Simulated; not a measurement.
An input for the program (CrPbO4 (Crocoite)):

```yaml
crystal:
  lattice:
    - [6.79, 0.0, 0.0]
    - [0.0, 7.43, 0.0]
    - [-5.2586571924, 0.0, 6.9533725059]
  atoms:
    - { symbol: Cr, position: [0.6827455781, 0.1648256637, 0.7987421291] }
    - { symbol: Cr, position: [0.3172544219, 0.6648256637, 0.7012578709] }
    - { symbol: Cr, position: [0.3172544219, 0.8351743363, 0.2012578709] }
    - { symbol: Cr, position: [0.6827455781, 0.3351743363, 0.2987421291] }
    - { symbol: Pb, position: [0.1871410961, 0.1341125341, 0.7842370291] }
    - { symbol: Pb, position: [0.8128589039, 0.6341125341, 0.7157629709] }
    - { symbol: Pb, position: [0.8128589039, 0.8658874659, 0.2157629709] }
    - { symbol: Pb, position: [0.1871410961, 0.3658874659, 0.2842370291] }
    - { symbol: O, position: [0.6494316439, 0.0945511798, 0.9623487129] }
    - { symbol: O, position: [0.3505683561, 0.5945511798, 0.5376512871] }
    - { symbol: O, position: [0.3505683561, 0.9054488202, 0.0376512871] }
    - { symbol: O, position: [0.6494316439, 0.4054488202, 0.4623487129] }
    - { symbol: O, position: [0.8549356126, 0.3467126587, 0.8754310506] }
    - { symbol: O, position: [0.1450643874, 0.8467126587, 0.6245689494] }
    - { symbol: O, position: [0.1450643874, 0.6532873413, 0.1245689494] }
    - { symbol: O, position: [0.8549356126, 0.1532873413, 0.3754310506] }
    - { symbol: O, position: [0.1828208078, 0.5129152685, 0.7454805302] }
    - { symbol: O, position: [0.8171791922, 1.0129152685, 0.7545194698] }
    - { symbol: O, position: [0.8171791922, 0.4870847315, 0.2545194698] }
    - { symbol: O, position: [0.1828208078, -0.0129152685, 0.2454805302] }
    - { symbol: O, position: [0.4038137271, 0.2105375638, 0.6106746281] }
    - { symbol: O, position: [0.5961862729, 0.7105375638, 0.8893253719] }
    - { symbol: O, position: [0.5961862729, 0.7894624362, 0.3893253719] }
    - { symbol: O, position: [0.4038137271, 0.2894624362, 0.1106746281] }
kpoints:
  mp_grid: { grid: [2, 2, 2] }
  band_path:
    path:
      - [0.0, 0.0, 0.0]
      - [0.0, 0.5, 0.0]
      - [0.0, 0.5, 0.5]
      - [0.0, 0.0, 0.5]
      - [-0.5, 0.0, 0.5]
      - [-0.5, 0.5, 0.5]
      - [-0.5, 0.5, 0.0]
      - [-0.5, 0.0, 0.0]
      - [-0.5, 0.0, 0.25]
    npoints: 1
hamiltonian:
  xc: hf
scf:
  occupations: { method: fixed }
  n_extra_bands: 12
output:
  eigenvalues: true
```

```sh
dft run input.yaml --threads 24 --pin off --max-ram 82944MiB --backend cuda --events-out ev --progress --plain --runs-dir out --devices 1 --max-vram 78GiB
```

**Question.** Estimate wall time and host memory on 1 × NVIDIA GB200 (shared by 2 runs) with 24 threads of Arm Neoverse V2, shared host.

It took 18 s; on shared hardware allow 9.1 s to 36 s. Peak host memory was 2.1 GiB. The sizes that set the cost: 6843 plane waves a state, 8 irreducible k points and 37 SCF cycles.

Exact exchange couples every pair of k points and filled bands, so it costs far more than a semilocal run.

[Paths, hosts, dates, memory and timing lines, banners, echoed tables and standing remarks are left out of the program output.]

[Logs are printed without paths, hosts, clocks, repeated set-up lines and the standing remarks that a program may print on its own settings, such as how far it seeks lower states.]

[Runs of the session that timed out or met a known fault of the program may be left out.]

[Cells called generated may have been cut or substituted from an entry of the Crystallography Open Database or the Materials Project.]

[Hosts, paths, dates, database ids (printed as entryN), source tags and the programs' standing remarks are cut or masked in the printed files.]
